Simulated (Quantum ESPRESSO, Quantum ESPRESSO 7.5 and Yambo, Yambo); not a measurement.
## Cu3N (Pm-3m): a GW run with a negative gap

Aim: the G0W0 gap of Cu3N (Pm-3m).

Main program and level: Quantum ESPRESSO 7.5 and Yambo 5.3.0; PBE and many-body steps on it, plane waves.

The database entry behind the starting cell differs from later determinations by our own check (0.1 to 0.3 % short, probably kX units), so it need not match the best structure at ambient conditions.

In doubt: a PseudoDojo file used here is known to give poor structures and forces, which bears on pressures, cells, forces and phonons.

## 1. The structure

The structure is cubic, space group Pm-3m (No. 221). The conventional cell has a = 3.807 Å, b = 3.807 Å, c = 3.807 Å, α = 90.00°, β = 90.00°, γ = 90.00°. Cu has 2 N at 1.90 Å nearest. N has 6 Cu at 1.90 Å nearest. Farther neighbours and most contacts between anions are not listed.

The cell and positions come from the Crystallography Open Database and are kept as given unless a step says otherwise.

## 2. Ground state

This step: Quantum ESPRESSO 7.5; DFT, PBE, plane waves, norm-conserving pseudopotentials.

The ground-state density comes first.

pw.in reads:

```
&control
  calculation = 'scf'
  prefix = 'x'
  outdir = 'o'
  pseudo_dir = 'pseudo'
/
&system
  ibrav = 0
  nat = 4
  ntyp = 2
  ecutwfc = 84.0
  nbnd = 37
  force_symmorphic = .true.
/
&electrons
  conv_thr = 1e-10
  electron_maxstep = 80
  mixing_beta = 0.5
/
ATOMIC_SPECIES
  Cu 63.546 Cu.upf
  N 14.007 N.upf
CELL_PARAMETERS angstrom
  3.8070000000 0.0000000000 0.0000000000
  0.0000000000 3.8070000000 0.0000000000
  0.0000000000 0.0000000000 3.8070000000
ATOMIC_POSITIONS crystal
  Cu 0.5000000000 0.0000000000 0.0000000000
  Cu 0.0000000000 0.5000000000 0.0000000000
  Cu 0.0000000000 0.0000000000 0.5000000000
  N 0.0000000000 0.0000000000 0.0000000000
K_POINTS automatic
  6 6 6 0 0 0
```

On the command line:

```console
$ OMP_NUM_THREADS=1 mpirun -n 4 pw.x -nk 4 -in pw.in > pw.out
```

The program printed:

```text
Program PWSCF v.7.5 starts

     This program is part of the open-source Quantum ESPRESSO suite
     for quantum simulation of materials; please cite
         "P. Giannozzi et al., J. Phys.:Condens. Matter 21 395502 (2009);
         "P. Giannozzi et al., J. Phys.:Condens. Matter 29 465901 (2017);
         "P. Giannozzi et al., J. Chem. Phys. 152 154105 (2020);
     in publications or presentations arising from this work. More details at
     Message from routine setup:
[...]
The total energy is the sum of the following terms:
     one-electron contribution =    -836.13914202 Ry
     hartree contribution      =     443.85284221 Ry
     xc contribution           =    -146.05522378 Ry
     ewald contribution        =    -619.96559687 Ry

     convergence has been achieved in  13 iterations

     XML data file, charge density, pseudopotentials, collected wavefunctions

=------------------------------------------------------------------------------=
   JOB DONE.
=------------------------------------------------------------------------------=
[key lines of the parts left out:]
!    total energy              =   -1158.30712046 Ry
```

It took 19 s on 4 MPI ranks of Arm Neoverse V1, shared host; peak memory 0.36 GiB; 77 s of CPU time.

This step gave:

```yaml
total_energy: -15759.5712 eV
gap: 0.1586 eV
k_of_the_valence_top: -0.5, -0.5, -0.5
k_of_the_conduction_bottom: 0, -0.5, -0.5
least_direct_gap: 0.6828 eV
```

The gap is indirect, with the least direct gap 0.52 eV higher.

## 3. Bands along the symmetry lines

Levels along a band path, at the cheap level, show where the edges lie and whether the meshes to come will hold them.

pw.in reads:

```
&control
  calculation = 'bands'
  prefix = 'x'
  outdir = 'o'
  pseudo_dir = 'pseudo'
/
&system
  ibrav = 0
  nat = 4
  ntyp = 2
  ecutwfc = 84.0
  nbnd = 37
  force_symmorphic = .true.
/
&electrons
  conv_thr = 1e-9
  electron_maxstep = 80
  diago_full_acc = .true.
  diago_thr_init = 5e-6
/
ATOMIC_SPECIES
  Cu 63.546 Cu.upf
  N 14.007 N.upf
CELL_PARAMETERS angstrom
  3.8070000000 0.0000000000 0.0000000000
  0.0000000000 3.8070000000 0.0000000000
  0.0000000000 0.0000000000 3.8070000000
ATOMIC_POSITIONS crystal
  Cu 0.5000000000 0.0000000000 0.0000000000
  Cu 0.0000000000 0.5000000000 0.0000000000
  Cu 0.0000000000 0.0000000000 0.5000000000
  N 0.0000000000 0.0000000000 0.0000000000
K_POINTS crystal
  50
  0.00000000 0.00000000 0.00000000 1
  0.00000000 0.06250000 0.00000000 1
  0.00000000 0.12500000 0.00000000 1
  0.00000000 0.18750000 0.00000000 1
  0.00000000 0.25000000 0.00000000 1
  0.00000000 0.31250000 0.00000000 1
  0.00000000 0.37500000 0.00000000 1
  0.00000000 0.43750000 0.00000000 1
  0.00000000 0.50000000 0.00000000 1
  0.06250000 0.50000000 0.00000000 1
  0.12500000 0.50000000 0.00000000 1
  0.18750000 0.50000000 0.00000000 1
  0.25000000 0.50000000 0.00000000 1
  0.31250000 0.50000000 0.00000000 1
  0.37500000 0.50000000 0.00000000 1
  0.43750000 0.50000000 0.00000000 1
  0.50000000 0.50000000 0.00000000 1
  0.43750000 0.43750000 0.00000000 1
  0.37500000 0.37500000 0.00000000 1
  0.31250000 0.31250000 0.00000000 1
  0.25000000 0.25000000 0.00000000 1
  0.18750000 0.18750000 0.00000000 1
  0.12500000 0.12500000 0.00000000 1
  0.06250000 0.06250000 0.00000000 1
  0.00000000 0.00000000 0.00000000 1
  0.06250000 0.06250000 0.06250000 1
  0.12500000 0.12500000 0.12500000 1
  0.18750000 0.18750000 0.18750000 1
  0.25000000 0.25000000 0.25000000 1
  0.31250000 0.31250000 0.31250000 1
  0.37500000 0.37500000 0.37500000 1
  0.43750000 0.43750000 0.43750000 1
  0.50000000 0.50000000 0.50000000 1
  0.43750000 0.50000000 0.43750000 1
  0.37500000 0.50000000 0.37500000 1
  0.31250000 0.50000000 0.31250000 1
  0.25000000 0.50000000 0.25000000 1
  0.18750000 0.50000000 0.18750000 1
  0.12500000 0.50000000 0.12500000 1
  0.06250000 0.50000000 0.06250000 1
  0.00000000 0.50000000 0.00000000 1
  0.50000000 0.50000000 0.50000000 1
  0.50000000 0.50000000 0.43750000 1
  0.50000000 0.50000000 0.37500000 1
  0.50000000 0.50000000 0.31250000 1
  0.50000000 0.50000000 0.25000000 1
  0.50000000 0.50000000 0.18750000 1
  0.50000000 0.50000000 0.12500000 1
  0.50000000 0.50000000 0.06250000 1
  0.50000000 0.50000000 0.00000000 1
```

The program printed:

```text
[banner, memory and clock lines left out]
Program PWSCF v.7.5 starts

     Atomic positions and unit cell read from directory:
     o/x.save/

     Message from routine setup:
     using ibrav=0 with symmetry is DISCOURAGED, use correct ibrav instead

     G-vector sticks info

     bravais-lattice index     =            0
     lattice parameter (alat)  =       7.1942  a.u.
     unit-cell volume          =     372.3447 (a.u.)^3
     number of atoms/cell      =            4
     number of atomic types    =            2
     number of electrons       =        62.00
[...]
k = 0.5000 0.5000 0.0625 (  4804 PWs)   bands (ev):

  -100.8970-100.8970-100.8970 -58.5488 -58.5268 -58.5089 -58.2273 -58.2140
[...]
15.3273  16.3383  16.3383  19.8095  19.8095

          k = 0.5000 0.5000 0.0000 (  4812 PWs)   bands (ev):

  -100.8970-100.8970-100.8970 -58.5475 -58.5282 -58.5089 -58.2274 -58.2108
[...]
8.5110   8.5110   8.6803   8.6803   8.7296   8.8138   8.8537   8.8537
     9.2571   9.2992   9.3017   9.6329  10.6498  10.6498  10.9993  11.8576
    15.1861  16.4776  16.4776  19.8555  19.8555

     XML data file, pseudopotentials, collected wavefunctions
```

Elapsed: 8.8 s, on 4 MPI ranks; peak memory 0.28 GiB.

Numbers from this step:

* gap: 0.1586 eV
* k of the valence top: 0.5, 0.5, 0.5
* k of the conduction bottom: 0.5, 0.5, 0
* least direct gap: 0.6786 eV

The gap is 0.159 eV, as in the run before at this level.

## 4. G0W0

This step: Yambo 5.3.0; G0W0 on PBE, plane waves, norm-conserving pseudopotentials.

Now the one-shot GW correction: screening in the RPA, then the self-energy of the levels asked for.

gw1.in reads:

```
HF_and_locXC
gw0
dyson
ppa
em1d
rim_cut
RandQpts= 1000000
RandGvec= 1 RL
EXXRLvcs= 84 Ry
VXCRLvcs= 336 Ry
Chimod= "HARTREE"
% BndsRnXp
 1 | 156 |
%
NGsBlkXp= 12 Ry
% LongDrXp
 1 | 1 | 1 |
%
% GbndRnge
 1 | 156 |
%
DysSolver= "n"
ExtendOut
PPAPntXp= 27.21138 eV
% QPkrange
 10 | 10 | 30 | 33 |
 6 | 6 | 30 | 33 |
 9 | 9 | 30 | 33 |
 1 | 1 | 30 | 33 |
%
```

On the command line:

```console
$ OMP_NUM_THREADS=1 mpirun -n 4 yambo -F gw1.in -J gw1 -C gw1 > gw1.log
```

The program printed:

```text
 Yambo, version 5.3.0

 [02] CORE Variables Setup
 =========================

  [... cell, symmetries and grids as in the set-up ...]

  [02.05] Energies & Occupations
  ==============================

  [X] === General ===
  [X] Electronic Temperature                        :  0.000000  0.000000 [eV K]
  [X] Bosonic    Temperature                        :  0.000000  0.000000 [eV K]
  [X] Finite Temperature mode                       : no
  [X] El. density                                   :  0.11237E+25 [cm-3]
  [X] Fermi Level                                   :  11.69899 [eV]

  [X] === Gaps and Widths ===
  [X] Conduction Band Min                           :  0.158568 [eV]
  [X] Valence Band Max                              :  0.000000 [eV]
  [X] Filled Bands                                  :  31
  [X] Empty Bands                                   :   32  156
  [X] Direct Gap                                    :  0.682451 [eV]
  [X] Direct Gap localized at k                     :   9
  [X] Indirect Gap                                  :  0.158568 [eV]
  [X] Indirect Gap between kpts                     :  10   6
  [X] Last valence band width                       :  1.706758 [eV]
  [X] 1st conduction band width                     :  2.337703 [eV]

 [03] Transferred momenta grid and indexing
 ==========================================

 IBZ Q-points                                      :  10
 BZ  Q-points                                      :   64

 K/Q-points units:
 rlu = crystal or reduced units; cc = cartesian coordinates; iku = interal k-units

 Q [ 1]         [rlu]:  0.000000  0.000000  0.000000
 Q [ 2]         [rlu]:  0.000000  0.000000  0.250000
 Q [ 3]         [rlu]:  0.000000  0.000000 -0.500000
[...]
Q [ 8]         [rlu]:  0.250000  0.250000 -0.500000
 Q [ 9]         [rlu]:  0.250000 -0.500000 -0.500000
 Q [10]         [rlu]: -0.500000 -0.500000 -0.500000

 [04] Coloumb potential Random Integration (RIM)
 ===============================================

  [04.01] RIM initialization
  ==========================

  * Diagonal components only detected *

  8 x (sBL volume)        :  0.083273 [a.u.]
  sBZ random points       :  1000000
  Points outside the sBZ  :   7992674
  RL volume               :  0.666184 [a.u.]
  Integrated volume       :  0.666795 [a.u.]

  [04.02] RIM integrals
  =====================

  Gamma point sphere radius             :  0.079211 [a.u.]
  Points outside the sphere             :   799758
  [Int_sBZ(q=0) 1/q^2]*(Vol_sBZ)^(-1/3) =:  7.677921
                                 should be <:  7.795600

  Summary of Coulomb integrals for non-metallic bands |Q|[au] RIM/Bare

  Q [1] 0.100000E-4 0.984904 * Q [2] 0.218342 1.050352
  Q [4] 0.308783 1.048056 * Q [7] 0.378180 1.034451
  Q [3] 0.436685 1.019613 * Q [5] 0.488229 1.017752
  Q [8] 0.534828 1.015471 * Q [6] 0.617566 1.012155
[...]
NLCC RL compoments                               :   38641

 [xc] E_xc :  -55.53037 [Ha]
      E_xc :  -111.0607 [Ry]

  Local XC kind (lXC) : Perdew, Burke & Ernzerhof(X)+Perdew, Burke & Ernzerhof(C)
  Non-Local XC kind (nlXC) : Hartree-Fock

  Corrections @ K [1] :  [eV]
 <30|nlXC|30> = -41.69928  0.24115E-16 <30|lXC|30> = -32.94122  0.94408E-16
 <31|nlXC|31> = -41.09253 -0.55560E-17 <31|lXC|31> = -32.69490  0.000000
 <32|nlXC|32> = -24.60297  0.26721E-17 <32|lXC|32> = -27.40893  0.000000
[...]
Corrections @ K [6] :  [eV]
[...]
Corrections @ K [9] :  [eV]
[...]
Corrections @ K [10] :  [eV]
[...]
<32|nlXC|32> = -6.723540  0.22068E-17 <32|lXC|32> = -9.914504 -0.47204E-16
 <33|nlXC|33> = -6.723628  0.34091E-17 <33|lXC|33> = -9.914503 -0.95884E-17

  [07.01] Hartree-Fock occupations report
  =======================================

  [Hartree-Fock] === General ===
  [Hartree-Fock] Electronic Temperature             :  0.000000  0.000000 [eV K]
  [Hartree-Fock] Bosonic    Temperature             :  0.000000  0.000000 [eV K]
  [Hartree-Fock] Finite Temperature mode            : no
  [Hartree-Fock] El. density                        :  0.11237E+25 [cm-3]
  [Hartree-Fock] Fermi Level                        :  11.69899 [eV]

  [Hartree-Fock] === Gaps and Widths ===
  [Hartree-Fock] Conduction Band Min                :  1.467514 [eV]
  [Hartree-Fock] Valence Band Max                   : -0.405407 [eV]
  [Hartree-Fock] Filled Bands                       :  31
  [Hartree-Fock] Empty Bands                        :   32  156
  [Hartree-Fock] Direct Gap                         :  2.823369 [eV]
  [Hartree-Fock] Direct Gap localized at k          :   8
  [Hartree-Fock] Indirect Gap                       :  1.872921 [eV]
  [Hartree-Fock] Indirect Gap between kpts          :   8   2
  [Hartree-Fock] Last valence band width            :  9.698984 [eV]
  [Hartree-Fock] 1st conduction band width          :  2.453901 [eV]

 [08] Dyson equation: Newton solver
 ==================================

  [08.01] G0W0 (W PPA)
  ====================

  [  GW  ] Bands range     :    1  156
  [GW/PPA] G damping       :  0.100000 [eV]

  QP @ state[ 1 ] K range:  1  1
  QP @ state[ 1 ] b range:   30   33
  QP @ state[ 2 ] K range:   6   6
  QP @ state[ 2 ] b range:   30   33
  QP @ state[ 3 ] K range:   9  10
  QP @ state[ 3 ] b range:   30   33

   Sc/G bands                                       :    1  156
   Sc/G damping                                     :  0.100000 ev
   Sc bands terminator                              : no
   Sx RL components                                 :   5041

   QP @ state[ 1 ] K range                          :  1  1
   QP @ state[ 1 ] b range                          :   30   33
   QP @ state[ 2 ] K range                          :   6   6
   QP @ state[ 2 ] b range                          :   30   33
   QP @ state[ 3 ] K range                          :   9  10
   QP @ state[ 3 ] b range                          :   30   33
   GF energies kind                                 : Perdew, Burke & Ernzerhof(X)+Perdew, Burke & Ernzerhof(C)
   GF WF`s kind                                     : Perdew, Burke & Ernzerhof(X)+Perdew, Burke & Ernzerhof(C)
   Xs energies kind                                 : Perdew, Burke & Ernzerhof(X)+Perdew, Burke & Ernzerhof(C)
   Xs WF`s kind                                     : Perdew, Burke & Ernzerhof(X)+Perdew, Burke & Ernzerhof(C)

 [11] Game Over & Game summary
```

The G0W0 gap on the mesh is -0.141 eV.

## 5. The gaps

| run | starting gap (eV) | gap (eV) |
| --- | --- | --- |
| G0W0 | 0.159 | -0.141 |

## 6. Outcome

* outcome: negative gap, no value to quote
* settings: 4×4×4 mesh, 156 bands, screening to 163.3 eV

**Reading.** The lowest empty level came out 0.14 eV under the highest filled one. A one-shot correction keeps the start's filling, so a negative gap says that the order of the edge states has changed or that the run is at fault; it is no gap of the crystal. No run here shows the cause. The 4×4×4 mesh is coarse for this cell, which bears on the long-range parts of exchange and screening. A d shell, filled or nearly so, lies near the gap. One-shot GW converges very slowly in bands there, not always from below, and on a semilocal start the gap tends to come out low; starts rich in exact exchange can overshoot instead.

[Paths, hosts, dates, memory and timing lines, banners, echoed tables and standing remarks are left out of the program output.]

[Logs are printed without paths, hosts, clocks, repeated set-up lines and the standing remarks that a program may print on its own settings, such as how far it seeks lower states.]

[Runs of the session that timed out or met a known fault of the program may be left out.]

[Hosts, paths, dates, database ids (printed as entryN), source tags and the programs' standing remarks are cut or masked in the printed files.]
